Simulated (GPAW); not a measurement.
# MoSe2 (P6_3/mmc): G0W0 with GPAW, start to end, part 2 of 2

Aim: the G0W0 gap of MoSe2 (P6_3/mmc) on PBE, step by step.

GPAW 26.7.0; PBE and many-body steps on it, plane waves. Known limits of the many-body steps: not at the basis limit; no spin-orbit coupling; coarse k mesh.

So far. Step 3 (Bands along the symmetry lines): The gap is 0.869 eV, as in the run before at this level. Step 4 (Empty states on the mesh, 6×6×1 mesh, 170 bands): On this mesh the gap is 0.869 eV.

The database entry behind the starting cell has ideal inner coordinates that were not refined, so it need not match the best structure at ambient conditions.

**5. Screening and self-energy, 6×6×1 mesh, 160 bands, screening to 70 eV**

Now the one-shot GW correction: screening in the RPA, then the self-energy of the levels asked for.

This step: G0W0 on PBE, plane waves, PAW.

File run.py:

```python
import json
import numpy as np
from gpaw.mpi import world
from gpaw.response.g0w0 import G0W0

gw = G0W0('full.gpw',
    filename='gw',
    kpts=[0, 4],
    bands=(24, 28),
    ecut=70,
    nbands=160,
    integrate_gamma='WS',
    ppa=True)
gw.calculate()
res = {mode: {k: v for k, v in r.items() if k != 'sigma_eskwn'}
       for mode, r in gw.all_results.items()}

if world.rank == 0:
    with open('result.json', 'w') as f:
        json.dump(res, f, default=lambda x: x.tolist())
```

Command:

```sh
$ mpirun -n 8 gpaw python run.py
```

Numbers of over 12 decimals in the logs are rounded to 6 here.

Log:

```text
Using integrator: PointIntegrator
FrequencyGridDescriptor(from 0.000+0.000j to 0.000+27.211j eV, 2 points)
Nonperiodic BCs:  [False False False]
Using integrator: PointIntegrator
FrequencyGridDescriptor(from 0.000+0.000j to 0.000+27.211j eV, 2 points)
Nonperiodic BCs:  [False False False]
  ___  _ _ _
 |   || | | |
 | | || | | |
 |__ ||_____|
 |___|

BZ k-points: Symmetries present (total): 12

  [... matrices ...]
36 k-points: 6 x 6 x 1 Monkhorst-Pack grid + [1/12,1/12,0.000000]
7 k-points in the irreducible part of the Brillouin zone
       k-points in crystal coordinates                weights
   0:     0.00000000    0.00000000    0.00000000          1/36
   1:     0.16666667    0.00000000    0.00000000          6/36
   2:     0.33333333   -0.16666667    0.00000000          6/36
   3:     0.33333333    0.00000000    0.00000000          6/36
   4:     0.33333333    0.33333333    0.00000000          2/36
   5:     0.50000000    0.33333333    0.00000000         12/36
   6:     0.50000000    0.50000000    0.00000000          3/36

Distributing spins, k-points and bands (1 x 2 x 4) over 8 processes
Number of blocks: 1

Quasi particle states:
k-points (IBZ indices): [0, 4]
Band range: (24, 28)
  [... matrices ...]
Computational parameters:
Plane wave cut-off: 70 eV
Number of bands: 160
Coulomb cutoff: None
Broadening: 0.1 eV

fxc modes: GW
Kernel: RPA
Using Godby-Needs plasmon-pole approximation:
  Fitting energy: i*E0, E0 = 1.000 Hartree
Summing all q:

Calculating screened Coulomb potential
No Coulomb truncation
FrequencyGridDescriptor(from 0.000+0.000j to 0.000+27.211j eV, 2 points)
Removing empty qpoint cache files...

Calculating chi0 body with:
    Ground state adapter containing:
    Number of spins: 1
    Number of kpoints: 36
    Number of irreducible kpoints: 7
    Number of completely occupied states: 26
    Number of partially occupied states: 26
    Occupied states memory: 8.2265625 M / cpu

    Linear response parametrization:
    q_c: [1.3877787807814457e-17, 1.3877787807814457e-17, 0.0]
    Number of frequency points: 2
    Planewave cutoff: 70.0
    Number of bands: 160
    Number of planewaves: 149
    Broadening (eta): 1e-06
    comm.size: 8
    kncomm.size: 8
    blockcomm.size: 1

    Memory estimate of potentially large arrays:
        chi0_wGG: 0.677521 M / cpu
Integrating chi0 body.

Symmetries of q_c:
    Direct symmetries (Uq -> q): 12
    Indirect symmetries (TUq -> q): 0
In total 12 allowed symmetries.

  [... matrices ...]
7 groups of equivalent kpoints. 80.555556% reduction.

Integral kind: response function
Integrating chi0 head and wings.

Symmetries of q_c:
    Direct symmetries (Uq -> q): 12
    Indirect symmetries (TUq -> q): 0
In total 12 allowed symmetries.

  [... matrices ...]
7 groups of equivalent kpoints. 80.555556% reduction.

Integral kind: response function wings

Calculating chi0 body with:
    Ground state adapter containing:
    Number of spins: 1
    Number of kpoints: 36
    Number of irreducible kpoints: 7
    Number of completely occupied states: 26
    Number of partially occupied states: 26
[... the further q-points ...]

Results:
f:      Occupation numbers
eps:     KS-eigenvalues [eV]
vxc:     KS vxc [eV]
exx:     Exact exchange [eV]
sigma:   Self-energies [eV]
dsigma:  Self-energy derivatives
Z:       Renormalization factors
qp:      QP-energies [eV]

k-point 0 (0): (0.000, 0.000, 0.000)                GW
band       f     eps     vxc     exx   sigma  dsigma       Z      qp
                                                                   GW
  24   1.000   7.571 -15.830 -17.943   2.024  -0.256   0.796   7.499
  25   1.000   8.447 -19.227 -19.626   1.114  -0.278   0.783   9.006
  26   0.000  10.848 -18.266 -13.870  -3.276  -0.265   0.790  11.733
  27   0.000  10.848 -18.266 -13.870  -3.276  -0.265   0.790  11.733

k-point 1 (4): (0.333, 0.333, 0.000)                GW
band       f     eps     vxc     exx   sigma  dsigma       Z      qp
                                                                   GW
  24   1.000   7.784 -18.453 -18.791   1.030  -0.282   0.780   8.324
  25   1.000   7.955 -19.052 -19.298   1.015  -0.283   0.780   8.555
  26   0.000   9.315 -20.344 -16.059  -2.855  -0.286   0.777  10.427
  27   0.000   9.315 -20.344 -16.059  -2.855  -0.286   0.777  10.427
```

The job ended after 51 s (8 MPI ranks of Intel Xeon 6975P-C (Granite Rapids), shared host; peak memory 2.9 GiB; 6.7 min of CPU time).

This step gave:

```yaml
g0w0_gap_on_the_points_computed: 1.421 eV
least_direct_g0w0_gap_on_the_computed_points: 1.872 eV
z_at_the_valence_top: 0.7825
z_at_the_conduction_bottom: 0.7773
starting_gap_on_the_mesh: 0.8685 eV
k_of_the_valence_top: 0, 0, 0
k_of_the_conduction_bottom: 0.3333, 0.3333, 0
```

The gap on the mesh goes from 0.87 eV to 1.42 eV, a correction of +0.55 eV.

Limits: finite bands, cutoff and mesh; no spin-orbit coupling; coarse k mesh. v1 is the top filled band, c1 the lowest empty one. Levels before and after the correction, in eV, zero at the valence-band top of each column:

|  | conduction bottom | valence top |
| --- | --- | --- |
| Kohn-Sham | 0.87 | 0.00 |
| G0W0 | 1.42 | 0.00 |

|  | level | energy (eV) |
| --- | --- | --- |
| Kohn-Sham | Γ v2 | -0.876 |
| Kohn-Sham | Γ v1 | 0.000 |
| Kohn-Sham | Γ c1-c2 | 2.401 |
| Kohn-Sham | (0.333 0.333 0) v2 | -0.662 |
| Kohn-Sham | (0.333 0.333 0) v1 | -0.492 |
| Kohn-Sham | (0.333 0.333 0) c1-c2 | 0.869 |
| G0W0 | Γ v2 | -1.507 |
| G0W0 | Γ v1 | 0.000 |
| G0W0 | Γ c1-c2 | 2.727 |
| G0W0 | (0.333 0.333 0) v2 | -0.682 |
| G0W0 | (0.333 0.333 0) v1 | -0.452 |
| G0W0 | (0.333 0.333 0) c1-c2 | 1.421 |

**6. Where the time went**

Times are wall times on 8 MPI ranks of Intel Xeon 6975P-C (Granite Rapids), shared host, good to a factor of about two.

| step | time | share | memory (GiB) |
| --- | --- | --- | --- |
| ground state | 13 s | 12 % | 1.6 |
| bands along the symmetry lines | 20 s | 19 % | 1.8 |
| empty states on the mesh | 24 s | 22 % | 1.6 |
| screening and self-energy | 51 s | 47 % | 2.9 |

**7. Summary of results**

```json
{
 "PBE gap": "0.87 eV, indirect",
 "G0W0 gap on the mesh": "1.42 eV",
 "GW settings": "6×6×1 mesh, 160 bands, screening to 70 eV, Godby-Needs plasmon pole",
 "known limits": "not at the basis limit; no spin-orbit coupling; coarse k mesh"
}
```

G0W0 moves the gap on the mesh from 0.87 eV to 1.42 eV (+0.55 eV), with Z of 0.78 and 0.78 at the edges. Only 2 of the mesh's irreducible points were corrected, so a valley elsewhere could overtake. The dearest step here is «screening and self-energy». Bands and cutoff are finite, so the gap is not at the basis limit. The miss can reach some tenths of an eV and take either sign; the mesh is an error of its own. These stock PAW sets were not made for GW; the filled d or f shell of Se lies in the frozen core, which bears on start and correction. In the G0W0 run levels were corrected at 2 k points alone, so a gap called «on the mesh» is the least over those, and an edge elsewhere would be missed. The 6×6×1 mesh is coarse for this cell, which bears on the long-range parts of exchange and screening. The many-body steps are scalar-relativistic: spin-orbit coupling is not in them.

[Paths, hosts, dates, memory and timing lines, banners, echoed tables and standing remarks are left out of the program output.]

[Logs are printed without paths, hosts, clocks, repeated set-up lines and the standing remarks that a program may print on its own settings, such as how far it seeks lower states.]

[Runs of the session that timed out or met a known fault of the program may be left out.]

[Hosts, paths, dates, database ids (printed as entryN), source tags and the programs' standing remarks are cut or masked in the printed files.]
